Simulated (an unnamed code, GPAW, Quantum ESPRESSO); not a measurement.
# Monolayer ZrCl: surface electronic structure, part 6 of 6

Wanted: the bands by layer, the work function or ionisation potential, and valence spectra of monolayer ZrCl.

unnamed code, Quantum ESPRESSO 7.5 and GPAW 26.7.0; DFT, LDA, plane-wave PAW, default files, scalar-relativistic (the session's first sound run).

So far, work function, upper face (eV): 4.61 in steps 3, 4 and 6.

## (9) The same cell in GPAW

This step: DFT, LDA, PAW datasets of GPAW, plane waves, scalar-relativistic (GPAW 26.7.0).

GPAW, with its own PAW datasets and plane waves, is a further check on the main run's cell.

File run.py:

```python
import json
import numpy as np
from ase import Atoms
from ase.parallel import paropen
from gpaw import GPAW, PW, FermiDirac, Mixer, MixerDif, setup_paths

atoms = Atoms(['Cl', 'Zr', 'Zr', 'Cl'],
              cell=[[3.347211, -0.0, 0.0], [-1.673606, 2.89877, 0.0], [0.0, 0.0, 21.105467]],
              scaled_positions=[[0.333333, 0.666667, 0.639838], [0.666667, 0.333333, 0.557903], [0.333333, 0.666667, 0.442097], [0.666667, 0.333333, 0.360162]],
              pbc=(True, True, True))
params = dict(mode=PW(420),
              xc='LDA',
              kpts={'size': (12, 12, 1), 'gamma': True},
              occupations=FermiDirac(0.05),
              nbands=-8,
              maxiter=200,
              txt='gs.txt',
              mixer=Mixer(0.05, 8, 80))
atoms.calc = calc = GPAW(**params)
atoms.get_potential_energy()
ef = calc.get_fermi_level()
nk, ns = len(calc.get_ibz_k_points()), calc.get_number_of_spins()
out = dict(free=atoms.get_potential_energy(force_consistent=True), ef=ef, nel=calc.get_number_of_electrons(), cell=atoms.cell[:], frac=atoms.get_scaled_positions(wrap=False),
           eig=[[calc.get_eigenvalues(k, s) for k in range(nk)] for s in range(ns)], forces=atoms.get_forces(apply_constraint=False))
out['v'] = calc.get_electrostatic_potential().mean(axis=(0, 1))
out['site_potential'] = calc.get_atomic_electrostatic_potentials()
dos = calc.dos(shift_fermi_level=False)
e = ef + np.arange(-30, 12, 0.05)
out['e'], out['dos'] = e - ef, dos.raw_dos(e, width=0.15)
kpts = [[0.333333, 0.333333, 0.0], [0.316667, 0.316667, 0.0], [0.3, 0.3, 0.0], [0.283333, 0.283333, 0.0], ..., [0.35, 0.3, 0.0]]  # list cut here
bands = calc.fixed_density(kpts=kpts, symmetry='off', txt='bands.txt', convergence={'bands': -2})
out['band_e'] = [[bands.get_eigenvalues(k, s) for k in range(len(kpts))] for s in range(ns)]
bands.write('bands.gpw', mode='all')
with paropen('out.json', 'w') as f:
    json.dump(out, f, default=lambda a: a.tolist())
```

On the command line:

```sh
> OMP_NUM_THREADS=1 mpirun -n 8 gpaw python run.py > run.log
```

Numbers of over 12 decimals in the logs are rounded to 6 here.

Log:

```text
__  _  _
 | _ |_)|_||  |
 |__||  | ||/\| - 26.7.0

units:  Angstrom and eV
cores:  8
OpenMP: True

Versions:

Paths:

Git-hashes:

OMP_NUM_THREADS: 1

Environment variables:
  GPAW_CPUPY:          False
  GPAW_DEBUG:          False
  GPAW_MPI_BACKEND:    cgpaw
  GPAW_MPI_OPTIONS:    None
  GPAW_NO_C_EXTENSION: False
  GPAW_NO_GPU_MPI:     False
  GPAW_TRACE:          False
  GPAW_USE_GPUS:       False

Input parameters:
  mode=PW(ecut=420.0),
  kpts=MonkhorstPack(size=(12, 12, 1), gamma=True),
  maxiter=200,
  mixer=Pulay(name='pulay', nmaxold=8, beta=0.05, weight=80, sigma=0.015, g_ss=None),
  nbands=-8,
  occupations=Occupations(name='fermi-dirac', width=0.05, fixmagmom=False),
  xc=XC(name='LDA')

Diagonalizing LCAO Hamiltonian
Converting LCAO to pw mode

        Cl

           Zr

        Zr

           Cl

Atoms  # Å, Bohr magnetons
|   | symbol |         x |        y |         z |    initial magnetic moments |
|---|--------|-----------|----------|-----------|-----------------------------|
| 0 |     Cl | -0.000002 | 1.932514 | 13.504080 | ( 0.0000,  0.0000,  0.0000) |
| 1 |     Zr |  1.673607 | 0.966256 | 11.774803 | ( 0.0000,  0.0000,  0.0000) |
| 2 |     Zr | -0.000002 | 1.932514 |  9.330664 | ( 0.0000,  0.0000,  0.0000) |
| 3 |     Cl |  1.673607 | 0.966256 |  7.601387 | ( 0.0000,  0.0000,  0.0000) |

Unit cell  # Å
| periodic |         x |         y |         z |   lengths |     angles |
|----------|-----------|-----------|-----------|-----------|------------|
|      yes |  3.347211 | -0.000000 |  0.000000 |  3.347211 |  90.000000 |
|      yes | -1.673606 |  2.898770 |  0.000000 |  3.347211 |  90.000000 |
|      yes |  0.000000 |  0.000000 | 21.105467 | 21.105467 | 120.000005 |

Number of symmetries: 2
Symmetry operations  # r_c * U_cc + t_c -> r_c
|   | kind |            matrix            |
|---|------|------------------------------|
| 0 |  E   |  1, 0, 0,  0, 1, 0,  0, 0, 1 |
| 1 |  i   | -1, 0, 0,  0,-1, 0,  0, 0,-1 |

BZ-sampling:
  Number of BZ points: 144
  Number of IBZ points: 74

  Monkhorst-Pack size: [12, 12, 1]
  Monkhorst-Pack shift: [0.041667, 0.041667, 0.0]

K-points  # in reciprocal-cell coordinates
|     |                                coordinates |     weight |
|-----|--------------------------------------------|------------|
|   0 | ( -0.00000000,  -0.00000000,   0.00000000) | 0.00694444 |
|   1 | ( -0.00000000,   0.08333333,   0.00000000) | 0.01388889 |
|   2 | ( -0.00000000,   0.16666667,   0.00000000) | 0.01388889 |
|   3 | ( -0.00000000,   0.25000000,   0.00000000) | 0.01388889 |
|   4 | ( -0.00000000,   0.33333333,   0.00000000) | 0.01388889 |
|   5 | ( -0.00000000,   0.41666667,   0.00000000) | 0.01388889 |
|   6 | ( -0.00000000,   0.50000000,   0.00000000) | 0.00694444 |
|   7 | (  0.08333333,  -0.41666667,   0.00000000) | 0.01388889 |
|   8 | (  0.08333333,  -0.33333333,   0.00000000) | 0.01388889 |
|   9 | (  0.08333333,  -0.25000000,   0.00000000) | 0.01388889 |
| ... |                                            |            |
|  73 | (  0.50000000,   0.50000000,   0.00000000) | 0.00694444 |

Plane wave coefficients: 4051
Cutoff: 420.0 eV

Spin-components: 1 (collinear spins)
Bands:           27
Projectors:      22
Spin-degeneracy: 2
Datatype:        complex128

  Storage: CPU
  Wave functions: 129_246_624 bytes (16_155_828 per core)
  Projectors: 114_885_888 bytes (14_360_736 per core)

Parallelization:
  kpt:    8
  domain: 1
  band:   1

Density:
  Valence electrons: 38.0
  Components: 1
  Grid points: [ 16  16 100]
  Charge: 0.0  # |e|

Potential:
  Grid points: [ 16  16 100]

species:
  Cl:
    name:    Chlorine
    Z:       17.0
    valence: 7
    core:    10
    charge:  0.0  # [|e|]
    file:    Cl.LDA.gz
    compensation charges:
      type: gauss
      rc: 0.25  # [Å]
      lmax: 2
    cutoffs:
      filter: 1.40  # [Å]
      core: 1.49  # [Å]
    projectors
    | kind |    occ | energy [eV] | rcut [Å] |
    |------|--------|-------------|----------|
    |   3s |  2.000 |     -20.688 |    0.794 |
    |   3p |  5.000 |      -8.701 |    0.794 |
    |    s |        |       6.523 |    0.794 |
    |    p |        |      18.511 |    0.794 |
    |    d |        |       0.000 |    0.794 |

    Using partial waves for Cl as LCAO basis

  Zr:
    name:    Zirconium
    Z:       40.0
    valence: 12
    core:    28
    charge:  0.0  # [|e|]
    file:    Zr.LDA.gz
    compensation charges:
      type: gauss
      rc: 0.40  # [Å]
      lmax: 2
    cutoffs:
      filter: 2.39  # [Å]
      core: 1.59  # [Å]
    projectors
    | kind |    occ | energy [eV] | rcut [Å] |
    |------|--------|-------------|----------|
    |   4s |  2.000 |     -54.491 |    1.323 |
    |   5s |  2.000 |      -4.587 |    1.323 |
    |   4p |  6.000 |     -32.510 |    1.334 |
    |   5p |  0.000 |      -1.548 |    1.334 |
    |   4d |  2.000 |      -3.736 |    1.244 |
    |    d |        |      23.475 |    1.244 |

    Using partial waves for Zr as LCAO basis

Reference energy: -220611.384658  # eV

eigensolver:
  PPCG
  Converge bands: occupied
  niter=2

density mixing:
  Pulay-Mixer
  Linear mixing parameters: 0.05
  Old densities: 8
  Fourier metric: weight=80, sigma=0.015

occupation numbers:
  Fermi-Dirac:
    width: 0.0500  # eV

poisson solver:
  ecut: 3360.0  # eV

xc functional:
  name: None

convergence criteria:
- Maximum [total energy] change in last 3 cyles: 0.0005 eV / valence electron
- Maximum integral of absolute [dens]ity change: 0.0001 electrons / valence electron
- Maximum integral of absolute [eigenst]ate change: 4e-08 eV^2 / valence electron
maximum number of iterations: 200

SCF iterations
|iter     |      energy | eigst |  dens |
|---------|-------------|-------|-------|
|iter:   1|  -27.136300 | +0.08 |       |
|iter:   2|  -26.738771 | -1.28 | -1.21 |
|iter:   3|  -26.123723 | -1.20 | -1.27 |
|iter:   4|  -26.048062 | -2.16 | -1.48 |
|iter:   5|  -25.979913 | -1.91 | -1.60 |
|iter:   6|  -25.979239 | -3.16 | -1.95 |
|iter:   7|  -25.979551c| -3.19 | -2.16 |
|iter:   8|  -25.979511c| -3.74 | -2.58 |
|iter:   9|  -25.979259c| -4.15 | -3.00 |
|iter:  10|  -25.979198c| -5.11 | -3.26 |
|iter:  11|  -25.979177c| -5.21 | -3.40 |
|iter:  12|  -25.979177c| -6.71 | -3.98 |
|iter:  13|  -25.979176c| -7.07 | -4.03c|
|iter:  14|  -25.979176c| -7.39 | -4.32c|
|iter:  15|  -25.979176c| -8.12c| -4.72c|

Converged in 15 steps
Energy contributions relative to reference atoms: (reference = -220611.384658)

Energy contributions:
  Kinetic:          14.974081
  Coulomb:         -16.435021
  Zero:              0.524897
  External:          0.000000
  Xc:              -25.032965
  Entropy:          -0.020338
  Spinorbit:         0.000000
  ----------------------------
  Free energy:     -25.989345
  Extrapolated:    -25.979176

dipole moment: (0.000002, 0.000004, 0.000030)  # |e|*Ang

Fermi level: 0.507
Eigenvalues  # (at kpt = [-0.000, -0.000, 0.000])
| band index |      eig [eV] | occ [0-2] |
|------------|---------------|-----------|
|          0 |       -48.405 |     2.000 |
|        ... |               |           |
|         10 |        -5.922 |     2.000 |
|         11 |        -5.627 |     2.000 |
|         12 |        -3.497 |     2.000 |
|         13 |        -3.497 |     2.000 |
|         14 |        -3.442 |     2.000 |
|         15 |        -3.442 |     2.000 |
|         16 |        -1.689 |     2.000 |
|         17 |        -0.892 |     2.000 |
|         18 |         1.185 |     0.000 |
|         19 |         1.185 |     0.000 |
|         20 |         1.309 |     0.000 |
|         21 |         1.585 |     0.000 |
|         22 |         1.585 |     0.000 |
|         23 |         3.432 |     0.000 |
|         24 |         3.432 |     0.000 |
|         25 |         3.720 |     0.000 |
|         26 |         3.720 |     0.000 |

No gap
No difference between direct/indirect transitions

Forces  # eV/Ang
|        x |        y |        z |
|----------|----------|----------|
|  0.00002 | -0.00001 |  0.02637 |  # Cl   0
| -0.00002 |  0.00001 |  0.10419 |  # Zr   1
|  0.00002 | -0.00001 | -0.10419 |  # Zr   2
| -0.00002 |  0.00001 | -0.02637 |  # Cl   3

```

Numbers from this step:

- free energy: -25.99 eV
- Fermi energy: 0.5070 eV
- work function, upper face: 4.608 eV
- work function, lower face: 4.608 eV
- DOS at the Fermi level: 2.412 states/eV/cell

A(k,E), total over k along the path and E. Zero: Fermi level.

Ten even steps from '0' (0.0 eV⁻¹) to '9' (6.4 eV⁻¹), each cell a mean:
```
013420134445454443363000000000
000035310000000011420000000000
000000143100000034100000000000
110000002442124531222222222211
443222222237984322000122222344
001220001454335410022100000000
000012344100000144200000000000
444444310000000000221000000244
122211122211011222221244555421
112222210011221000134543322111
000000012222222222100000000000
000000000000000000000000000000
000000000000000000000000000000
000000000000110000000000000000
000000013579997544210000000000
000002442430003411345555420000
333453124100000142000111256333
357655651000000014555544444763
731135444432223444541000000036
344420000012222000014421124543
000000000000000000000133321000
000000000000000000000000000000
```
Columns: k along the path (Å⁻¹) from 0 to 2.96; rows upwards: E (eV) from -7.7 to 3.07.

Peaks of A(k,E) at the labelled points: for each region the eleven nearest the zero at most, each over 6 % of that point's highest, and the highest may be left out; weight and spread sum the levels within three half widths or 0.3 eV, so near peaks share levels. Peaks of the spectral function, the first 40 of 66 rows:

| point | weight on | E (eV) | A (1/eV) | weight near the peak | rms spread of levels (eV) |
| --- | --- | --- | --- | --- | --- |
| K | total | -6.28 | 6.642 | 2 | 0.041 |
| K | total | -5.88 | 8.378 | 2 | 0 |
| K | total | -5.26 | 8.053 | 2 | 0 |
| K | total | -1.36 | 4.075 | 1 | 0 |
| K | total | -0.66 | 7.929 | 2 | 0 |
| K | total | 1 | 5.416 | 2 | 0.058 |
| K | total | 1.08 | 5.417 | 2 | 0.058 |
| K | top | -6.28 | 3.223 | 0.971 | 0.041 |
| K | top | -5.88 | 4.085 | 0.976 | 0 |
| K | top | -5.26 | 3.781 | 0.939 | 0 |
| K | top | -1.36 | 0.338 | 0.081 | 0 |
| K | top | -0.66 | 0.871 | 0.219 | 0 |
| K | top | 1.08 | 1.436 | 0.509 | 0.058 |
| K | middle | -5.26 | 0.492 | 0.123 | 0 |
| K | middle | -1.36 | 3.399 | 0.838 | 0 |
| K | middle | -0.66 | 6.188 | 1.563 | 0 |
| K | middle | 1 | 2.777 | 0.981 | 0.058 |
| Γ | total | -6.42 | 4.241 | 2 | 0.147 |
| Γ | total | -6.14 | 4.271 | 2 | 0.147 |
| Γ | total | -3.98 | 14.26 | 4 | 0.027 |
| Γ | total | -2.2 | 4.061 | 1 | 0 |
| Γ | total | -1.4 | 4.064 | 1 | 0 |
| Γ | total | 0.68 | 9.489 | 3 | 0.058 |
| Γ | total | 1.08 | 8.583 | 3 | 0.13 |
| Γ | total | 2.92 | 7.969 | 2 | 0 |
| Γ | top | -6.42 | 1.676 | 0.825 | 0.147 |
| Γ | top | -6.14 | 1.838 | 0.825 | 0.147 |
| Γ | top | -3.98 | 6.812 | 1.913 | 0.027 |
| Γ | top | -2.2 | 0.727 | 0.176 | 0 |
| Γ | top | -1.4 | 0.857 | 0.21 | 0 |
| Γ | top | 0.68 | 1.804 | 0.598 | 0.06 |
| Γ | top | 1.08 | 1.563 | 0.59 | 0.135 |
| Γ | top | 2.92 | 2.11 | 0.53 | 0 |
| Γ | middle | -6.42 | 0.889 | 0.349 | 0.143 |
| Γ | middle | -6.14 | 0.595 | 0.349 | 0.143 |
| Γ | middle | -3.98 | 0.638 | 0.175 | 0.027 |
| Γ | middle | -2.2 | 2.606 | 0.648 | 0 |
| Γ | middle | -1.4 | 2.35 | 0.58 | 0 |
| Γ | middle | 0.68 | 5.881 | 1.803 | 0.057 |
| Γ | middle | 1.08 | 5.456 | 1.82 | 0.126 |

From the Fermi level. The planar mean, electrostatic potential by z:

| z (Å) | planar mean, electrostatic potential (eV) |
| --- | --- |
| 0.0 | 4.61 |
| 0.5 | 4.61 |
| 1.0 | 4.61 |
| 1.5 | 4.61 |
| 2.0 | 4.61 |
| 2.5 | 4.61 |
| 3.0 | 4.61 |
| 3.5 | 4.61 |
| 4.0 | 4.61 |
| 4.5 | 4.61 |
| 5.0 | 4.60 |
| 5.5 | 4.57 |
| 6.0 | 4.40 |
| 6.5 | 3.47 |
| 7.0 | -1.48 |
| 7.5 | -16.2 |
| 8.0 | -8.61 |
| 8.5 | -5.17 |
| 9.0 | -15.6 |
| 9.5 | -18.8 |
| 10.0 | -5.73 |
| 10.5 | -0.0984 |
| 11.0 | -3.68 |
| 11.5 | -16.4 |
| 12.0 | -18.1 |
| 12.5 | -6.50 |
| 13.0 | -6.36 |
| 13.5 | -17.5 |
| 14.0 | -3.87 |
| 14.5 | 2.97 |
| 15.0 | 4.31 |
| 15.5 | 4.55 |
| 16.0 | 4.60 |
| 16.5 | 4.61 |
| 17.0 | 4.61 |
| 17.5 | 4.61 |
| 18.0 | 4.61 |
| 18.5 | 4.61 |
| 19.0 | 4.61 |
| 19.5 | 4.61 |
| 20.0 | 4.61 |
| 20.5 | 4.61 |

The DOS has structure finer than the step of the table below, so its rows give means over 0.5 eV, whole bins alone (the curve runs from -18.5 to 2.7 eV). Peaks (eV: height): -16.60: 8.09, -6.40: 4.57, -5.40: 10.2, -4.60: 4.46, -1.00: 4.40, 1.20: 3.72.

The DOS by E, zero at the Fermi level; means over each step:

| E (eV) | DOS (states/eV/cell) |
| --- | --- |
| -18.0 | 0 |
| -17.5 | 0.0722 |
| -17.0 | 2.80 |
| -16.5 | 5.07 |
| -16.0 | 0.0579 |
| -15.5 | 0 |
| -15.0 | 0 |
| -14.5 | 0 |
| -14.0 | 0 |
| -13.5 | 0 |
| -13.0 | 0 |
| -12.5 | 0 |
| -12.0 | 0 |
| -11.5 | 0 |
| -11.0 | 0 |
| -10.5 | 0 |
| -10.0 | 0 |
| -9.5 | 0 |
| -9.0 | 0 |
| -8.5 | 0 |
| -8.0 | 0 |
| -7.5 | 3.0e-4 |
| -7.0 | 0.735 |
| -6.5 | 3.83 |
| -6.0 | 3.43 |
| -5.5 | 6.92 |
| -5.0 | 3.65 |
| -4.5 | 3.85 |
| -4.0 | 1.56 |
| -3.5 | 0.0106 |
| -3.0 | 0 |
| -2.5 | 0.0308 |
| -2.0 | 1.37 |
| -1.5 | 3.61 |
| -1.0 | 4.21 |
| -0.5 | 2.00 |
| 0.0 | 1.98 |
| 0.5 | 2.21 |
| 1.0 | 3.23 |
| 1.5 | 2.46 |
| 2.0 | 1.17 |

Levels are drawn here with a half width of 0.08 eV, so heights of A(k,E) don't compare between steps with other widths.

## (10) Cross-check between programs

Each program ran the same cell and functional with its own potentials and basis. Levels are from each run's zero of energy.

| quantity | unnamed code | QE | GPAW |
| --- | --- | --- | --- |
| work function, upper face (eV) | 4.61 | 4.61 | 4.61 |
| level at K (eV) | -1.37 | -1.37 | -1.37 |
| level at K (eV) | -0.67 | -0.67 | -0.67 |
| level at K (eV) | 0.98 | 0.98 | 0.98 |
| level at K (eV) | 1.10 | 1.10 | 1.10 |
| level at Γ (eV) | -1.40 | -1.40 | -1.40 |
| level at Γ (eV) | 0.68 | 0.68 | 0.68 |
| level at Γ (eV) | 0.80 | 0.80 | 0.80 |
| level at Γ (eV) | 1.08 | 1.08 | 1.08 |
| level at M (eV) | -1.24 | -1.25 | -1.24 |
| level at M (eV) | -1.12 | -1.12 | -1.11 |
| level at M (eV) | 0.80 | 0.80 | 0.80 |
| level at M (eV) | 1.60 | 1.60 | 1.60 |

## (11) Summary of results

```yaml
work_function: 4.61 eV
zr_4d_centre_of_the_filled_part_above_minus_10_ev_from_the_plotted_curve_layer_3: -2.02 eV
```

**Reading.** The Fermi level of monolayer ZrCl lies 4.61 eV below the vacuum. At 21.2 eV the valence spectrum has its highest listed peaks within 10.8 eV at 1.1 eV (Zr 4d) and 5.4 eV (Cl 3p). At 1486.7 eV the valence spectrum has its highest listed peaks within 13 eV at 1.1 eV (Zr 4d) and 5.4 eV (Cl 3p), and the deeper Zr 4p line at 26.9 eV is higher still (without the spin–orbit splitting that a measurement shows). The shell named is the one with most of the intensity, cross sections included, not always the one with most states there. The Cl 3p share drops to 5 % at 40.8 eV: its radial node makes the dipole matrix element pass through a Cooper minimum near there. The plane-wave programs agree on the work function, upper face to 0.01 eV. Over the 12 levels in this table, those of QE differ from the unnamed code's by 0.001 eV on average and 0.003 eV at most, matching each to the nearest level within 0.3 eV. Over the 12 levels in this table, those of GPAW differ from the unnamed code's by 0.002 eV on average and 0.004 eV at most, matching each to the nearest level within 0.3 eV. The structure comes from a computed Materials Project entry, not from a measurement. The in-plane lattice is the parent's, not this functional's own. Small or evenly spaced maxima in the DOS and spectra can be ripples of the k-mesh.

[Logs are printed without paths, hosts, clocks, repeated set-up lines and the standing remarks that a program may print on its own settings, such as how far it seeks lower states.]

[Hosts, paths, dates, database ids (printed as entryN), source tags and the programs' standing remarks are cut or masked in the printed files.]

[Maps of the electrostatic potential energy from the unnamed code leave out the sawtooth potential of an applied field or a dipole correction, so their vacuum need not be flat; work functions include it.]
